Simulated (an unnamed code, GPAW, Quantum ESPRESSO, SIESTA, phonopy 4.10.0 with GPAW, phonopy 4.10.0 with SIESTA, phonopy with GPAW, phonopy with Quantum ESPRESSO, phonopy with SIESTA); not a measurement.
# SnTe (Fm-3m): frozen phonons in the unit cell, part 2 of 2

Aim: the zone-centre modes of SnTe (Fm-3m) from the forces on displaced atoms, in more than one program.

Quantum ESPRESSO 7.5; DFT PBEsol, scalar-relativistic, plane waves, PseudoDojo norm-conserving pseudopotentials (first level; the others are named where they enter).

So far, highest optical zone-centre mode (no LO-TO term) (cm⁻¹): step 5 (from forces to phonons, Quantum ESPRESSO PBEsol (own cell)) 27.3.

The database entry behind the starting cell differs from later determinations by our own check (about 0.3 % short), so it need not match the best structure at ambient conditions.

## (7) Force constants by phonopy, GPAW LDA

Level of this step: DFT LDA, scalar-relativistic, plane waves, GPAW PAW setups (phonopy 4.10.0 with GPAW).

phonons.py

```python
import numpy as np
import phonopy

ph = phonopy.load('phonopy_disp.yaml', produce_fc=False, is_nac=False)
f = np.load('forces.npy')
ph.forces = f - f.mean(axis=1, keepdims=True)
ph.produce_force_constants()
ph.symmetrize_force_constants()
ph.run_qpoints([[0, 0, 0]])
print('THz', np.round(ph.qpoints.frequencies[0], 3))
ph.set_irreps([0, 0, 0], degeneracy_tolerance=0.05)
ph.show_irreps()
```

Launch:

```bash
$ python phonons.py
```

What it wrote:

```text
THz [-0.957 -0.957 -0.957 -0.    -0.    -0.   ]

-------------------------------
  Irreducible representations
-------------------------------
q-point: [0. 0. 0.]
Point group: m-3m
Point group at q-point: m-3m

Original rotation matrices:

     1         2         3         4         5         6
 --------  --------  --------  --------  --------  --------
  1  0  0  -1  0  0   1  1  1  -1 -1 -1   0  1  0   0 -1  0
  0  1  0   0 -1  0   0  0 -1   0  0  1   1  0  0  -1  0  0
  0  0  1   0  0 -1  -1  0  0   1  0  0  -1 -1 -1   1  1  1

     7         8         9        10        11        12
 --------  --------  --------  --------  --------  --------
  0  0 -1   0  0  1   0  0  1   0  0 -1  -1  0  0   1  0  0
  1  1  1  -1 -1 -1  -1 -1 -1   1  1  1   0 -1  0   0  1  0
  0 -1  0   0  1  0   1  0  0  -1  0  0   1  1  1  -1 -1 -1

    13        14        15        16        17        18
 --------  --------  --------  --------  --------  --------
 -1 -1 -1   1  1  1   0 -1  0   0  1  0   0  0  1   0  0 -1
  0  0  1   0  0 -1  -1  0  0   1  0  0   0  1  0   0 -1  0
  0  1  0   0 -1  0   0  0 -1   0  0  1  -1 -1 -1   1  1  1

    19        20        21        22        23        24
 --------  --------  --------  --------  --------  --------
 -1  0  0   1  0  0  -1 -1 -1   1  1  1   0 -1  0   0  1  0
  0  0 -1   0  0  1   1  0  0  -1  0  0   1  1  1  -1 -1 -1
  0 -1  0   0  1  0   0  0  1   0  0 -1  -1  0  0   1  0  0

    25        26        27        28        29        30
 --------  --------  --------  --------  --------  --------
  1  0  0  -1  0  0   1  1  1  -1 -1 -1   0  1  0   0 -1  0
 -1 -1 -1   1  1  1   0 -1  0   0  1  0   0  0  1   0  0 -1
  0  1  0   0 -1  0   0  0 -1   0  0  1   1  0  0  -1  0  0

    31        32        33        34        35        36
 --------  --------  --------  --------  --------  --------
  0  0 -1   0  0  1  -1 -1 -1   1  1  1   0 -1  0   0  1  0
[...]
37        38        39        40        41        42
 --------  --------  --------  --------  --------  --------
[...]
43        44        45        46        47        48
 --------  --------  --------  --------  --------  --------
[...]
Transformation matrix:

-0.500  0.000 -0.500
 0.000  0.500  0.500
 0.500  0.500  0.000

Rotation matrices after transformation matrix:

     E         i        C4        S4       C4^2       sgh
 --------  --------  --------  --------  --------  --------
[...]
C4        S4       C4^2       sgh       C2        sgd
 --------  --------  --------  --------  --------  --------
[...]
C4^2       sgh       C2        sgd       C3        S6
 --------  --------  --------  --------  --------  --------
[...]
C2        sgd       C3        S6        C4        S4
 --------  --------  --------  --------  --------  --------
[...]
C3        S6        C2        sgd       C3        S6
 --------  --------  --------  --------  --------  --------
[...]
C4        S4        C3        S6        C4        S4
 --------  --------  --------  --------  --------  --------
[...]
0  1  0   0 -1  0   0  0  1   0  0 -1   0  0  1   0  0 -1
  1  0  0  -1  0  0   1  0  0  -1  0  0   0 -1  0   0  1  0

    C3        S6        C2        sgd       C3        S6
 --------  --------  --------  --------  --------  --------
  0 -1  0   0  1  0  -1  0  0   1  0  0   0 -1  0   0  1  0
  0  0  1   0  0 -1   0  0  1   0  0 -1   0  0 -1   0  0  1
 -1  0  0   1  0  0   0  1  0   0 -1  0   1  0  0  -1  0  0

    C2        sgd       C3        S6        C4        S4
 --------  --------  --------  --------  --------  --------
 -1  0  0   1  0  0   0  1  0   0 -1  0   1  0  0  -1  0  0
  0  0 -1   0  0  1   0  0 -1   0  0  1   0  0 -1   0  0  1
  0 -1  0   0  1  0  -1  0  0   1  0  0   0  1  0   0 -1  0

Character table:

  1 (  -0.957): T1u
    ( 3,   0.0) ( 3, 180.0) ( 1,   0.0) ( 1, 180.0) ( 1, 180.0) ( 1,   0.0)
    ( 1,   0.0) ( 1, 180.0) ( 1, 180.0) ( 1,   0.0) ( 1, 180.0) ( 1,   0.0)
    ( 1, 180.0) ( 1,   0.0) ( 1, 180.0) ( 1,   0.0) ( 0,   0.0) ( 0,   0.0)
    ( 1, 180.0) ( 1,   0.0) ( 0,   0.0) ( 0,   0.0) ( 1,   0.0) ( 1, 180.0)
    ( 0,   0.0) ( 0,   0.0) ( 1, 180.0) ( 1,   0.0) ( 0,   0.0) ( 0,   0.0)
    ( 1,   0.0) ( 1, 180.0) ( 0,   0.0) ( 0,   0.0) ( 1,   0.0) ( 1, 180.0)
    ( 0,   0.0) ( 0,   0.0) ( 1, 180.0) ( 1,   0.0) ( 0,   0.0) ( 0,   0.0)
    ( 1, 180.0) ( 1,   0.0) ( 0,   0.0) ( 0,   0.0) ( 1,   0.0) ( 1, 180.0)

  4 (  -0.000): T1u
    ( 3,   0.0) ( 3, 180.0) ( 1,   0.0) ( 1, 180.0) ( 1, 180.0) ( 1,   0.0)
    ( 1,   0.0) ( 1, 180.0) ( 1, 180.0) ( 1,   0.0) ( 1, 180.0) ( 1,   0.0)
    ( 1, 180.0) ( 1,   0.0) ( 1, 180.0) ( 1,   0.0) ( 0,   0.0) ( 0,   0.0)
    ( 1, 180.0) ( 1,   0.0) ( 0,   0.0) ( 0,   0.0) ( 1,   0.0) ( 1, 180.0)
    ( 0,   0.0) ( 0,   0.0) ( 1, 180.0) ( 1,   0.0) ( 0,   0.0) ( 0,   0.0)
    ( 1,   0.0) ( 1, 180.0) ( 0,   0.0) ( 0,   0.0) ( 1,   0.0) ( 1, 180.0)
    ( 0,   0.0) ( 0,   0.0) ( 1, 180.0) ( 1,   0.0) ( 0,   0.0) ( 0,   0.0)
    ( 1, 180.0) ( 1,   0.0) ( 0,   0.0) ( 0,   0.0) ( 1,   0.0) ( 1, 180.0)
```

Worked out from the results:

```
highest optical zone-centre mode (no LO-TO term) : -31.93 cm⁻¹
lowest optical zone-centre mode                  : -31.93 cm⁻¹
```

No LO-TO term; unit eigenvectors of the mass-weighted matrix. The modes at Γ (shares of kinetic energy by element, %) (negative means imaginary):

```
mode  frequency (cm⁻¹)  symmetry  Sn %  Te %
   1             -31.9       T1u    52    48
   2             -31.9       T1u    52    48
   3             -31.9       T1u    52    48
   4               0.0       T1u    48    52
   5               0.0       T1u    48    52
   6               0.0       T1u    48    52
```

Displacements in mode 3 (-31.9 cm⁻¹), the largest set to 1:
```
Sn1  0.00  0.00  1.00
Te2  0.00  0.00 -0.93
```

The highest optical mode goes from 27 cm⁻¹ in the first level to 32i cm⁻¹ in the same cell, which was relaxed with PBEsol and not with LDA. An imaginary mode of 32i cm⁻¹ appears.

## (8) Side by side: Quantum ESPRESSO PBEsol PseudoDojo 68 (own cell) and GPAW LDA 500

Both runs label their modes, so like is set beside like.

Numbers from this step:

```
root-mean-square difference : 59.21 cm⁻¹
largest difference          : 59.21 cm⁻¹
```

Optical modes, paired by symmetry label. Frequencies side by side, by row:

```
q (reciprocal lattice)  mode  Quantum ESPRESSO PBEsol PseudoDojo 68 (own cell) (cm⁻¹)  GPAW LDA 500 (cm⁻¹)
                 0 0 0     4                                                    27.28               -31.93
                 0 0 0     5                                                    27.28               -31.93
                 0 0 0     6                                                    27.28               -31.93
```

The largest difference on the solved modes is 59.2 cm⁻¹, 217 % of the first level's highest frequency, on a mode that goes from 27 to 32i cm⁻¹.

## (9) Forces on displaced atoms, SIESTA PBEsol DZP

Strictly confined atomic orbitals (DZP) keep the basis small; forces then carry an error of the basis and a ripple from the real-space grid.

This step: DFT PBEsol, numerical atomic orbitals (DZP), PseudoDojo norm-conserving pseudopotentials converted to PSML (SIESTA 5.4.2).

forces.py

```python
import os
import numpy as np
from ase.io import read, write
from ase.units import Rydberg
from ase.calculators.siesta import Siesta
from ase.calculators.siesta.parameters import Species
from glob import glob

def calculator(label):
    return Siesta(label='siesta', directory=label, command='mpirun -n 2 siesta < PREFIX.fdf > PREFIX.out', xc='PBEsol', basis_set='DZP',
                  energy_shift=0.01 * Rydberg, mesh_cutoff=800 * Rydberg, spin='non-polarized', pseudo_path=os.path.abspath('pseudo'), symlink_pseudos=True,
                  species=[Species(symbol=e, basis_set='DZP', pseudopotential=e + '.psml') for e in ['Sn', 'Te']],
                  fdf_arguments={'kgrid.MonkhorstPack': ['8 0 0 0.0', '0 8 0 0.0', '0 0 8 0.0'], 'SCF.DM.Tolerance': 1e-6, 'MaxSCFIterations': 200, 'SCF.MustConverge': True,
                                 'ElectronicTemperature': '0.1 eV', 'SCF.Mixer.Weight': 0.2, 'SCF.Mixer.History': 8, 'Diag.ParallelOverK': True,
                                 'Grid.CellSampling': ['0.5 0.5 0.0', '0.5 0.0 0.5', '0.0 0.5 0.5']})

forces = []
for name in sorted(glob('POSCAR-*')):
    atoms = read(name, format='vasp')
    atoms.calc = calculator(name.replace('POSCAR', 'disp'))
    forces.append(atoms.get_forces())
    print(name, 'energy', round(atoms.get_potential_energy(), 6), 'eV  largest force', round(float(abs(forces[-1]).max()), 5), 'eV/A', flush=True)
np.save('forces.npy', np.array(forces))
```

POSCAR

```
Sn Te
 1.0000000000000000
    -3.1456980999999993    0.0000000000000000    3.1456980999999979
     0.0000000000000000    3.1456980999999962    3.1456980999999966
    -3.1456980999999993    3.1456980999999975    0.0000000000000000
 Sn  Te 
   1   1
Direct
 -0.0000000000000000  0.0000000000000000  0.0000000000000000
  0.4999999999999998  0.5000000000000000  0.5000000000000001
```

displace.py

```python
import phonopy
from phonopy.interface.calculator import read_crystal_structure, write_supercells_with_displacements

cell, info = read_crystal_structure('POSCAR', interface_mode='vasp')
ph = phonopy.Phonopy(cell, supercell_matrix=[1, 1, 1], primitive_matrix='P')
ph.generate_displacements(distance=0.02)
write_supercells_with_displacements('vasp', ph.supercell, ph.supercells_with_displacements)
ph.save('phonopy_disp.yaml')
print(len(ph.supercells_with_displacements), 'displaced supercells of', len(ph.supercell), 'atoms')
```

Launch:

```bash
$ python displace.py
$ python forces.py
```

What it wrote:

```text
POSCAR-001 energy -4986.759487 eV  largest force 0.01617 eV/A
POSCAR-002 energy -4986.759488 eV  largest force 0.01626 eV/A
```

Hardware: 2 MPI ranks of Arm Neoverse V2, shared host.

Worked out from the results:

```yaml
net_force_left_over_by_displaced_cell: 7.00e-5, 1.20e-4 eV/Å
```

The largest force component is 0.016 eV/Å.

## (10) From forces to phonons, SIESTA PBEsol DZP

phonons.py is that of step 7.

Launch:

```bash
$ python phonons.py
```

What it wrote:

```text
THz [-0.     0.     0.     2.133  2.133  2.133]

-------------------------------
  Irreducible representations
-------------------------------
q-point: [0. 0. 0.]
Point group: m-3m
Point group at q-point: m-3m

Original rotation matrices:

     1         2         3         4         5         6
 --------  --------  --------  --------  --------  --------
  1  0  0  -1  0  0   1  1  1  -1 -1 -1   0  1  0   0 -1  0
  0  1  0   0 -1  0   0  0 -1   0  0  1   1  0  0  -1  0  0
  0  0  1   0  0 -1  -1  0  0   1  0  0  -1 -1 -1   1  1  1

     7         8         9        10        11        12
 --------  --------  --------  --------  --------  --------
[...]
13        14        15        16        17        18
 --------  --------  --------  --------  --------  --------
[...]
37        38        39        40        41        42
[...]
43        44        45        46        47        48
[...]
Transformation matrix:

-0.500  0.000 -0.500
 0.000  0.500  0.500
 0.500  0.500  0.000

[...]
C4        S4       C4^2       sgh       C2        sgd
[...]
C4^2       sgh       C2        sgd       C3        S6
[...]
C2        sgd       C3        S6        C4        S4
[...]
C3        S6        C2        sgd       C3        S6
[...]
C4        S4        C3        S6        C4        S4
[...]
C3        S6        C2        sgd       C3        S6
 --------  --------  --------  --------  --------  --------
[...]
C2        sgd       C3        S6        C4        S4
 --------  --------  --------  --------  --------  --------
[...]
0  0 -1   0  0  1   0  0 -1   0  0  1   0  0 -1   0  0  1
  0 -1  0   0  1  0  -1  0  0   1  0  0   0  1  0   0 -1  0

Character table:

  1 (  -0.000): T1u
    ( 3,   0.0) ( 3, 180.0) ( 1,   0.0) ( 1, 180.0) ( 1, 180.0) ( 1,   0.0)
    ( 1,   0.0) ( 1, 180.0) ( 1, 180.0) ( 1,   0.0) ( 1, 180.0) ( 1,   0.0)
    ( 1, 180.0) ( 1,   0.0) ( 1, 180.0) ( 1,   0.0) ( 0,   0.0) ( 0,   0.0)
[...]
4 (   2.133): T1u
[...]
( 0,   0.0) ( 0,   0.0) ( 1, 180.0) ( 1,   0.0) ( 0,   0.0) ( 0,   0.0)
    ( 1, 180.0) ( 1,   0.0) ( 0,   0.0) ( 0,   0.0) ( 1,   0.0) ( 1, 180.0)
```

Numbers from this step:

```
highest optical zone-centre mode (no LO-TO term) : 71.14 cm⁻¹
lowest optical zone-centre mode                  : 71.14 cm⁻¹
```

No LO-TO term; unit eigenvectors of the mass-weighted matrix. Modes at Γ, with each element's share of the kinetic energy:

```
mode  frequency (cm⁻¹)  symmetry  Sn %  Te %
   1               0.0       T1u    48    52
   2               0.0       T1u    48    52
   3               0.0       T1u    48    52
   4              71.1       T1u    52    48
   5              71.1       T1u    52    48
   6              71.1       T1u    52    48
```

The highest optical mode goes from 27 cm⁻¹ in the first level to 71 cm⁻¹ in the same cell.

## (11) Side by side: Quantum ESPRESSO PBEsol PseudoDojo 68 (own cell) and SIESTA PBEsol DZP

Numbers from this step:

```
root-mean-square difference : 43.86 cm⁻¹
largest difference          : 43.86 cm⁻¹
```

Optical modes, paired by symmetry label. Frequencies side by side, by row:

```
q (reciprocal lattice)  mode  Quantum ESPRESSO PBEsol PseudoDojo 68 (own cell) (cm⁻¹)  SIESTA PBEsol DZP (cm⁻¹)
                 0 0 0     4                                                    27.28                     71.14
                 0 0 0     5                                                    27.28                     71.14
                 0 0 0     6                                                    27.28                     71.14
```

The largest difference on the solved modes is 43.9 cm⁻¹, 161 % of the first level's highest frequency, on a mode that goes from 27 to 71 cm⁻¹. With one functional a miss of this size is no scatter between programs: it points to the atomic-orbital basis or the pseudopotentials of the second run.

## (12) All levels side by side

Results are set side by side.

Optical modes at the zone centre, no LO-TO term. Levels:

```
                                           level  volume (Å³/atom)  highest (cm⁻¹)  median (cm⁻¹)  lowest optical (cm⁻¹)  imaginary modes
Quantum ESPRESSO PBEsol PseudoDojo 68 (own cell)             31.13            27.3           27.3                   27.3                0
                                    GPAW LDA 500             31.13           -31.9          -31.9                  -31.9                3
                               SIESTA PBEsol DZP             31.13            71.1           71.1                   71.1                0
```

The highest mode spans -31.9 to 71.1 cm⁻¹ over the rows.

## (13) Outcome

| Quantity | Value |
| --- | --- |
| space group after relaxation | Fm-3m |
| highest and lowest optical mode, Quantum ESPRESSO PBEsol PseudoDojo 68 (own cell) | 27 and 27 cm⁻¹ |
| highest and lowest optical mode, GPAW LDA 500 | -32 and -32 cm⁻¹ |
| highest and lowest optical mode, SIESTA PBEsol DZP | 71 and 71 cm⁻¹ |
| highest optical zone-centre mode (no LO-TO term) (first level) | 27.3 cm⁻¹ |

**Reading.** With Quantum ESPRESSO PBEsol the optical modes of SnTe at the zone centre lie at 27 cm⁻¹, so it is stable at Γ. Without the LO-TO term the highest polar mode is the transverse one. In the first level's cell, SIESTA PBEsol DZP misses Quantum ESPRESSO PBEsol PseudoDojo 68 by 161 %, and GPAW LDA 500, the farthest, misses it by 217 % of its highest frequency (root mean square). GPAW LDA 500 and SIESTA PBEsol DZP stand 378 % apart by the same measure. Imaginary modes count as negative numbers here; near zero a small change of the force constants moves a frequency far, so these shares overstate differences in soft modes and another measure could rank the levels otherwise. Only GPAW LDA 500 has imaginary modes at the zone centre. No LO-TO term was added to the displaced-cell results, so polar modes near Γ lack their splitting. These are harmonic frequencies at zero temperature: anharmonic shifts and linewidths and thermal expansion are left out. Spin-orbit coupling is left out, which can matter for the heavy elements here. The unnamed code's run uses PAW files made for PBE under another functional. The electrons are smeared by 0.1 eV in the forces, which acts like an electron temperature; in a metal or semimetal, modes can move by several per cent with it and with the k mesh.

[Host names and launcher messages were left out of these logs when they were recorded.]

[Logs are printed without paths, hosts, clocks, repeated set-up lines and the standing remarks that a program may print on its own settings, such as how far it seeks lower states.]

[Hosts, paths, dates, database ids (printed as entryN), source tags and the programs' standing remarks are cut or masked in the printed files.]
